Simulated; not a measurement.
# MgS (Niningerite): band edges against volume, part 2 of 3

How do the gap and the masses of MgS (Niningerite) follow its volume? The cell was relaxed beforehand at this level; its volume lies 0.1 % over that of the starting entry.

DFT r2SCAN, scalar-relativistic, plane waves, PAW; PAW set soft_1.

So far, gap on the ground-state mesh (eV): step 2 (tight relaxation) 3.47; step 4 (band edges, V/V0 = 1) 3.47; step 6 (band edges, V/V0 = 0.98) 3.51; step 8 (band edges, V/V0 = 1.02) 3.42.

## (10) Band edges, V/V0 = 0.96

input.yaml reads:

```yaml
crystal:
  lattice:
    - [0.0, 2.5676059978, 2.5676059978]
    - [2.5676059978, 0.0, 2.5676059978]
    - [2.5676059978, 2.5676059978, 0.0]
  atoms:
    - { symbol: Mg, position: [0.0, 0.0, 0.0] }
    - { symbol: S, position: [0.5, 0.5, 0.5] }
kpoints:
  mp_grid: { grid: [6, 6, 6] }
hamiltonian:
  xc: r2scan
  pseudopotentials: { kind: paw, paw: { folder: soft_1 } }
scf:
  occupations: { method: gaussian, width: 0.01 }
  n_extra_bands: 8
output:
  eigenvalues: true
  eigenstates:
    kpoints:
      - [0.0, 0.5, 0.5]
      - [0.0, 0.503269177, 0.503269177]
      - [0.003269177, 0.5, 0.503269177]
      - [0.003269177, 0.503269177, 0.5]
      - [0.002311658, 0.502311658, 0.504623315]
      - [-0.002311658, 0.502311658, 0.5]
      - [0.002311658, 0.504623315, 0.502311658]
      - [-0.002311658, 0.5, 0.502311658]
      [... 98 more points cut here ...]
checkpoint:
  read: start.run
  write: ck
  compress: false
  write_wavefunctions: false
  write_every: 100000
```

The run is started by

```bash
$ dft run input.yaml --threads 4 --pin off --max-ram 9216MiB --backend cpu --events-out ev --progress --plain --runs-dir out
```

Numbers of over 12 decimals in the logs are rounded to 6 here.

The program printed:

```text
[...]
Crystal: 2 atoms, lattice volume = 33.854 Å³
Basis set: ecut = 500 eV, 869 PW (Γ), exchange–correlation on 108×108×108 points (64 copies of the dense FFT grid, shifted against one another)
Bands: 16, of which v1, the nominal top of the filled ones, is band 8 counted from 1 (7 counted from 0)
Symmetry: 48 space group operations
[...]
k-points: 16 of 216
[...]
--- Band table (eV; the first three rows and the last of 16) ---
  k-point 0: bands = [... 4 lower, -6.8197, 6.6003, 6.6003, 6.6003, 11.5921, 15.0482, 15.0482, 15.0482, ... 4 higher]
  k-point 1: bands = [... 4 lower, -6.5289, 4.9561, 6.4086, 6.4086, 12.5278, 14.9861, 15.3748, 15.3748, ... 4 higher]
  k-point 2: bands = [... 4 lower, -5.8245, 2.5870, 6.0768, 6.0768, 12.1656, 14.5643, 14.5643, 17.3305, ... 4 higher]
  k-point 15: bands = [... 4 lower, -4.9240, 2.5917, 3.8348, 4.2842, 11.8052, 13.3504, 16.6891, 17.3308, ... 4 higher]
[key lines of the parts left out:]
SCF converged after 2 iterations
Free energy (F): -2835.552801 eV
Fermi energy:    8.376222 eV
```

Wall time 1.5 s (4 threads of Arm Neoverse V1, shared host); peak memory 0.32 GiB.

Principal masses from central differences at 0.008 and 0.03 1/Å; none where several bands meet, where no mass tensor could be fitted or where the gap at the point is too small for a parabola. Band extrema:

```
      band  point  k1   k2   k3  valleys in the zone  degeneracy  E - E_VBM (eV)  direct gap there (eV)  m1 (m_e)  m2 (m_e)  m3 (m_e)  DOS mass of one valley (m_e)  conductivity mass (m_e)  non-parabolicity (1/eV)
conduction      X   0  0.5  0.5                    3           1           3.552                   5.37     0.304     0.304     0.531                         0.366                    0.355                        -
   valence      Γ   0    0    0                    1           3               0                  4.992         -         -         -                             -                        -                        -
```

The gap is 3.552 eV, +86 meV against the first member of the series.

## (11) Cell, V/V0 = 1.04

The cell differs from the one that the last finished run ended in (a 3.631 → 3.729 Å, b 3.631 → 3.729 Å, c 3.631 → 3.729 Å).

input.yaml, the sections that differ from step 10:

```yaml
crystal:
  lattice:
    - [0.0, 2.6370341272, 2.6370341272]
    - [2.6370341272, 0.0, 2.6370341272]
    - [2.6370341272, 2.6370341272, 0.0]
  atoms:
    - { symbol: Mg, position: [0.0, 0.0, 0.0] }
    - { symbol: S, position: [0.5, 0.5, 0.5] }
scf:
  occupations: { method: gaussian, width: 0.02 }
output:
  forces: true
  stress: true
  eigenvalues: true
# kpoints, hamiltonian: as in step 10
# checkpoint: removed
```

The program printed:

```text
[...]
Crystal: 2 atoms, lattice volume = 36.676 Å³
Basis set: ecut = 500 eV, 941 PW (Γ), exchange–correlation on 120×120×120 points (64 copies of the dense FFT grid, shifted against one another)
Bands: 12, of which v1, the nominal top of the filled ones, is band 8 counted from 1 (7 counted from 0)
Symmetry: 48 space group operations
[...]
k-points: 16 of 216
[...]
--- Band table (eV; the first three rows and the last of 16) ---
  k-point 0: bands = [... 4 lower, -7.2742, 5.6781, 5.6781, 5.6781, 9.9959, 14.1841, 14.1841, 14.1841]
  k-point 1: bands = [... 4 lower, -7.0192, 4.1377, 5.5154, 5.5154, 11.0641, 13.9108, 14.4341, 14.4341]
  k-point 2: bands = [... 4 lower, -6.4131, 1.9806, 5.2301, 5.2301, 11.0675, 13.5519, 13.5519, 15.6325]
  k-point 15: bands = [... 4 lower, -5.6574, 2.0613, 3.2004, 3.5801, 10.6244, 12.4847, 15.3996, 16.0724]
[key lines of the parts left out:]
SCF converged after 6 iterations
Free energy (F): -2835.554703 eV
Fermi energy:    7.368717 eV
P = ⅓ Tr σ = -2.8904 GPa (-28.904 kbar)
```

Elapsed: 0.72 s, on 4 threads; peak memory 0.38 GiB; 2.2 s of CPU time.

The pressure is -2.89 GPa.

The run ends at a pressure of -2.89 GPa.

## (12) Band edges, V/V0 = 1.04

input.yaml, the sections that differ from step 11:

```yaml
scf:
  occupations: { method: gaussian, width: 0.01 }
  n_extra_bands: 8
output:
  eigenvalues: true
  eigenstates:
    kpoints:
      - [0.0, 0.5, 0.5]
      - [0.0, 0.503357576, 0.503357576]
      - [0.003357576, 0.5, 0.503357576]
      - [0.003357576, 0.503357576, 0.5]
      - [0.002374165, 0.502374165, 0.50474833]
      - [-0.002374165, 0.502374165, 0.5]
      - [0.002374165, 0.50474833, 0.502374165]
      - [-0.002374165, 0.5, 0.502374165]
      [... 98 more points cut here ...]
checkpoint:
  read: start.run
  write: ck
  compress: false
  write_wavefunctions: false
  write_every: 100000
# crystal, kpoints, hamiltonian: as in step 11
```

The program printed:

```text
[...]
Crystal: 2 atoms, lattice volume = 36.676 Å³
Basis set: ecut = 500 eV, 941 PW (Γ), exchange–correlation on 120×120×120 points (64 copies of the dense FFT grid, shifted against one another)
Bands: 16, of which v1, the nominal top of the filled ones, is band 8 counted from 1 (7 counted from 0)
Symmetry: 48 space group operations
[...]
k-points: 16 of 216
[...]
--- Band table (eV; the first three rows and the last of 16) ---
  k-point 0: bands = [... 4 lower, -7.2740, 5.6783, 5.6783, 5.6783, 9.9960, 14.1842, 14.1842, 14.1842, ... 4 higher]
  k-point 1: bands = [... 4 lower, -7.0190, 4.1379, 5.5156, 5.5156, 11.0643, 13.9109, 14.4341, 14.4341, ... 4 higher]
  k-point 2: bands = [... 4 lower, -6.4129, 1.9808, 5.2303, 5.2303, 11.0676, 13.5519, 13.5519, 15.6326, ... 4 higher]
  k-point 15: bands = [... 4 lower, -5.6572, 2.0614, 3.2006, 3.5803, 10.6244, 12.4848, 15.3997, 16.0725, ... 4 higher]
[key lines of the parts left out:]
SCF converged after 2 iterations
Free energy (F): -2835.554703 eV
Fermi energy:    7.368829 eV
```

Wall time 1.6 s (4 threads); peak memory 0.35 GiB.

Principal masses from central differences at 0.008 and 0.03 1/Å; none where several bands meet, where no mass tensor could be fitted or where the gap at the point is too small for a parabola. Band extrema:

```
      band  point  k1   k2   k3  valleys in the zone  degeneracy  E - E_VBM (eV)  direct gap there (eV)  m1 (m_e)  m2 (m_e)  m3 (m_e)  DOS mass of one valley (m_e)  conductivity mass (m_e)  non-parabolicity (1/eV)
conduction      X   0  0.5  0.5                    3           1           3.381                  5.016     0.304     0.304      0.52                         0.363                    0.353                        -
   valence      Γ   0    0    0                    1           3               0                  4.318         -         -         -                             -                        -                        -
```

The gap is 3.381 eV, -85 meV against the first member of the series.

## (13) Cell, V/V0 = 0.94

The cell differs from the one that the last finished run ended in (a 3.729 → 3.606 Å, b 3.729 → 3.606 Å, c 3.729 → 3.606 Å).

input.yaml, the sections that differ from step 12:

```yaml
crystal:
  lattice:
    - [0.0, 2.5496501236, 2.5496501236]
    - [2.5496501236, 0.0, 2.5496501236]
    - [2.5496501236, 2.5496501236, 0.0]
  atoms:
    - { symbol: Mg, position: [0.0, 0.0, 0.0] }
    - { symbol: S, position: [0.5, 0.5, 0.5] }
scf:
  occupations: { method: gaussian, width: 0.02 }
output:
  forces: true
  stress: true
  eigenvalues: true
# kpoints, hamiltonian: as in step 12
# checkpoint: removed
```

The program printed:

```text
[...]
Crystal: 2 atoms, lattice volume = 33.149 Å³
Basis set: ecut = 500 eV, 869 PW (Γ), exchange–correlation on 108×108×108 points (64 copies of the dense FFT grid, shifted against one another)
Bands: 12, of which v1, the nominal top of the filled ones, is band 8 counted from 1 (7 counted from 0)
Symmetry: 48 space group operations
[...]
k-points: 16 of 216
[...]
--- Band table (eV; the first three rows and the last of 16) ---
  k-point 0: bands = [... 4 lower, -6.6956, 6.8566, 6.8566, 6.8566, 12.0371, 15.2841, 15.2841, 15.2841]
  k-point 1: bands = [... 4 lower, -6.3950, 5.1834, 6.6564, 6.6564, 12.9206, 15.2948, 15.6304, 15.6304]
  k-point 2: bands = [... 4 lower, -5.6631, 2.7560, 6.3114, 6.3114, 12.4630, 14.8403, 14.8403, 17.8008]
  k-point 15: bands = [... 4 lower, -4.7212, 2.7390, 4.0106, 4.4795, 12.1281, 13.5868, 17.0398, 17.6709]
[key lines of the parts left out:]
SCF converged after 6 iterations
Free energy (F): -2835.532773 eV
Fermi energy:    8.654140 eV
P = ⅓ Tr σ = 5.5954 GPa (55.954 kbar)
```

Run time: 0.7 s. Hardware: 4 threads; peak memory 0.34 GiB.

The pressure is 5.60 GPa.

The run ends at a pressure of 5.60 GPa.

## (14) Band edges, V/V0 = 0.94

input.yaml, the sections that differ from step 13:

```yaml
scf:
  occupations: { method: gaussian, width: 0.01 }
  n_extra_bands: 8
output:
  eigenvalues: true
  eigenstates:
    kpoints:
      - [0.0, 0.5, 0.5]
      - [0.0, 0.503246315, 0.503246315]
      - [0.003246315, 0.5, 0.503246315]
      - [0.003246315, 0.503246315, 0.5]
      - [0.002295492, 0.502295492, 0.504590983]
      - [-0.002295492, 0.502295492, 0.5]
      - [0.002295492, 0.504590983, 0.502295492]
      - [-0.002295492, 0.5, 0.502295492]
      [... 98 more points cut here ...]
checkpoint:
  read: start.run
  write: ck
  compress: false
  write_wavefunctions: false
  write_every: 100000
# crystal, kpoints, hamiltonian: as in step 13
```

The program printed:

```text
[...]
Crystal: 2 atoms, lattice volume = 33.149 Å³
Basis set: ecut = 500 eV, 869 PW (Γ), exchange–correlation on 108×108×108 points (64 copies of the dense FFT grid, shifted against one another)
Bands: 16, of which v1, the nominal top of the filled ones, is band 8 counted from 1 (7 counted from 0)
Symmetry: 48 space group operations
[...]
k-points: 16 of 216
[...]
--- Band table (eV; the first three rows and the last of 16) ---
  k-point 0: bands = [... 4 lower, -6.6955, 6.8567, 6.8567, 6.8567, 12.0371, 15.2841, 15.2841, 15.2841, ... 4 higher]
  k-point 1: bands = [... 4 lower, -6.3949, 5.1835, 6.6566, 6.6566, 12.9207, 15.2949, 15.6305, 15.6305, ... 4 higher]
  k-point 2: bands = [... 4 lower, -5.6630, 2.7560, 6.3115, 6.3115, 12.4630, 14.8404, 14.8404, 17.8009, ... 4 higher]
  k-point 15: bands = [... 4 lower, -4.7211, 2.7391, 4.0107, 4.4795, 12.1281, 13.5869, 17.0399, 17.6710, ... 4 higher]
[key lines of the parts left out:]
SCF converged after 2 iterations
Free energy (F): -2835.532773 eV
Fermi energy:    8.654208 eV
```

The job ended after 1.4 s (4 threads; peak memory 0.32 GiB; 5 s of CPU time).

Principal masses from central differences at 0.008 and 0.03 1/Å; none where several bands meet, where no mass tensor could be fitted or where the gap at the point is too small for a parabola. Band extrema:

```
      band  point  k1   k2   k3  valleys in the zone  degeneracy  E - E_VBM (eV)  direct gap there (eV)  m1 (m_e)  m2 (m_e)  m3 (m_e)  DOS mass of one valley (m_e)  conductivity mass (m_e)  non-parabolicity (1/eV)
conduction      X   0  0.5  0.5                    3           1           3.595                  5.464     0.304     0.304     0.534                         0.367                    0.355                        -
   valence      Γ   0    0    0                    1           3               0                   5.18         -         -         -                             -                        -                        -
```

The gap is 3.595 eV, +129 meV against the first member of the series.

## (15) Cell, V/V0 = 1.06

The cell differs from the one that the last finished run ended in (a 3.606 → 3.753 Å, b 3.606 → 3.753 Å, c 3.606 → 3.753 Å).

input.yaml, the sections that differ from step 14:

```yaml
crystal:
  lattice:
    - [0.0, 2.6538309757, 2.6538309757]
    - [2.6538309757, 0.0, 2.6538309757]
    - [2.6538309757, 2.6538309757, 0.0]
  atoms:
    - { symbol: Mg, position: [0.0, 0.0, 0.0] }
    - { symbol: S, position: [0.5, 0.5, 0.5] }
scf:
  occupations: { method: gaussian, width: 0.02 }
output:
  forces: true
  stress: true
  eigenvalues: true
# kpoints, hamiltonian: as in step 14
# checkpoint: removed
```

The program printed:

```text
[...]
Crystal: 2 atoms, lattice volume = 37.381 Å³
Basis set: ecut = 500 eV, 941 PW (Γ), exchange–correlation on 120×120×120 points (64 copies of the dense FFT grid, shifted against one another)
Bands: 12, of which v1, the nominal top of the filled ones, is band 8 counted from 1 (7 counted from 0)
Symmetry: 48 space group operations
[...]
k-points: 16 of 216
[...]
--- Band table (eV; the first three rows and the last of 16) ---
  k-point 0: bands = [... 4 lower, -7.3783, 5.4706, 5.4706, 5.4706, 9.6377, 13.9860, 13.9860, 13.9860]
  k-point 1: bands = [... 4 lower, -7.1315, 3.9534, 5.3141, 5.3141, 10.7263, 13.6733, 14.2171, 14.2171]
  k-point 2: bands = [... 4 lower, -6.5474, 1.8445, 5.0390, 5.0390, 10.8135, 13.3193, 13.3193, 15.2493]
  k-point 15: bands = [... 4 lower, -5.8233, 1.9418, 3.0572, 3.4213, 10.3540, 12.2861, 15.1026, 15.7808]
[key lines of the parts left out:]
SCF converged after 6 iterations
Free energy (F): -2835.539204 eV
Fermi energy:    7.140085 eV
P = ⅓ Tr σ = -4.1328 GPa (-41.328 kbar)
```

Run time: 0.72 s. Hardware: 4 threads; peak memory 0.38 GiB.

The pressure is -4.13 GPa.

The run ends at a pressure of -4.13 GPa.

## (16) Band edges, V/V0 = 1.06

input.yaml, the sections that differ from step 15:

```yaml
scf:
  occupations: { method: gaussian, width: 0.01 }
  n_extra_bands: 8
output:
  eigenvalues: true
  eigenstates:
    kpoints:
      - [0.0, 0.5, 0.5]
      - [0.0, 0.503378963, 0.503378963]
      - [0.003378963, 0.5, 0.503378963]
      - [0.003378963, 0.503378963, 0.5]
      - [0.002389287, 0.502389287, 0.504778575]
      - [-0.002389287, 0.502389287, 0.5]
      - [0.002389287, 0.504778575, 0.502389287]
      - [-0.002389287, 0.5, 0.502389287]
      [... 98 more points cut here ...]
checkpoint:
  read: start.run
  write: ck
  compress: false
  write_wavefunctions: false
  write_every: 100000
# crystal, kpoints, hamiltonian: as in step 15
```

The program printed:

```text
[...]
Crystal: 2 atoms, lattice volume = 37.381 Å³
Basis set: ecut = 500 eV, 941 PW (Γ), exchange–correlation on 120×120×120 points (64 copies of the dense FFT grid, shifted against one another)
Bands: 16, of which v1, the nominal top of the filled ones, is band 8 counted from 1 (7 counted from 0)
Symmetry: 48 space group operations
[...]
k-points: 16 of 216
[...]
--- Band table (eV; the first three rows and the last of 16) ---
  k-point 0: bands = [... 4 lower, -7.3781, 5.4708, 5.4708, 5.4708, 9.6379, 13.9861, 13.9861, 13.9861, ... 4 higher]
  k-point 1: bands = [... 4 lower, -7.1313, 3.9536, 5.3143, 5.3143, 10.7264, 13.6734, 14.2172, 14.2172, ... 4 higher]
  k-point 2: bands = [... 4 lower, -6.5472, 1.8446, 5.0392, 5.0392, 10.8136, 13.3194, 13.3194, 15.2494, ... 4 higher]
  k-point 15: bands = [... 4 lower, -5.8230, 1.9420, 3.0573, 3.4215, 10.3540, 12.2862, 15.1027, 15.7809, ... 4 higher]
[key lines of the parts left out:]
SCF converged after 2 iterations
Free energy (F): -2835.539204 eV
Fermi energy:    7.140211 eV
```

Wall time 1.6 s (4 threads); peak memory 0.35 GiB; 5.4 s of CPU time.

Principal masses from central differences at 0.008 and 0.03 1/Å; none where several bands meet, where no mass tensor could be fitted or where the gap at the point is too small for a parabola. Band extrema:

```
      band  point  k1   k2   k3  valleys in the zone  degeneracy  E - E_VBM (eV)  direct gap there (eV)  m1 (m_e)  m2 (m_e)  m3 (m_e)  DOS mass of one valley (m_e)  conductivity mass (m_e)  non-parabolicity (1/eV)
conduction      X   0  0.5  0.5                    3           1           3.339                  4.932     0.304     0.304     0.517                         0.363                    0.352                        -
   valence      Γ   0    0    0                    1           3               0                  4.167         -         -         -                             -                        -                        -
```

The gap is 3.339 eV, -127 meV against the first member of the series.

## (17) Cell, V/V0 = 0.91

The cell differs from the one that the last finished run ended in (a 3.753 → 3.567 Å, b 3.753 → 3.567 Å, c 3.753 → 3.567 Å).

input.yaml, the sections that differ from step 16:

```yaml
crystal:
  lattice:
    - [0.0, 2.5222324059, 2.5222324059]
    - [2.5222324059, 0.0, 2.5222324059]
    - [2.5222324059, 2.5222324059, 0.0]
  atoms:
    - { symbol: Mg, position: [0.0, 0.0, 0.0] }
    - { symbol: S, position: [0.5, 0.5, 0.5] }
scf:
  occupations: { method: gaussian, width: 0.02 }
output:
  forces: true
  stress: true
  eigenvalues: true
# kpoints, hamiltonian: as in step 16
# checkpoint: removed
```

The program printed:

```text
[...]
Crystal: 2 atoms, lattice volume = 32.091 Å³
Basis set: ecut = 500 eV, 869 PW (Γ), exchange–correlation on 108×108×108 points (64 copies of the dense FFT grid, shifted against one another)
Bands: 12, of which v1, the nominal top of the filled ones, is band 8 counted from 1 (7 counted from 0)
Symmetry: 48 space group operations
[...]
k-points: 16 of 216
[...]
--- Band table (eV; the first three rows and the last of 16) ---
  k-point 0: bands = [... 4 lower, -6.5001, 7.2635, 7.2635, 7.2635, 12.7442, 15.6548, 15.6548, 15.6548]
  k-point 1: bands = [... 4 lower, -6.1840, 5.5441, 7.0496, 7.0496, 13.5275, 15.7976, 16.0314, 16.0314]
  k-point 2: bands = [... 4 lower, -5.4087, 3.0245, 6.6830, 6.6830, 12.9286, 15.2740, 15.2740, 18.5449]
  k-point 15: bands = [... 4 lower, -4.4001, 2.9729, 4.2890, 4.7891, 12.6361, 13.9586, 17.5898, 18.2029]
[key lines of the parts left out:]
SCF converged after 6 iterations
Free energy (F): -2835.484546 eV
Fermi energy:    9.093559 eV
P = ⅓ Tr σ = 9.1025 GPa (91.025 kbar)
```

Wall time 0.68 s (4 threads); peak memory 0.34 GiB.

The pressure is 9.10 GPa.

The run ends at a pressure of 9.10 GPa.

(Continued in part 3 of 3.)

[Launcher and loader lines and one remark on files are left out of these logs.]

[Logs are printed without paths, hosts, clocks, repeated set-up lines and the standing remarks that a program may print on its own settings, such as how far it seeks lower states.]

[Hosts, paths, dates, database ids (printed as entryN), source tags and the programs' standing remarks are cut or masked in the printed files.]
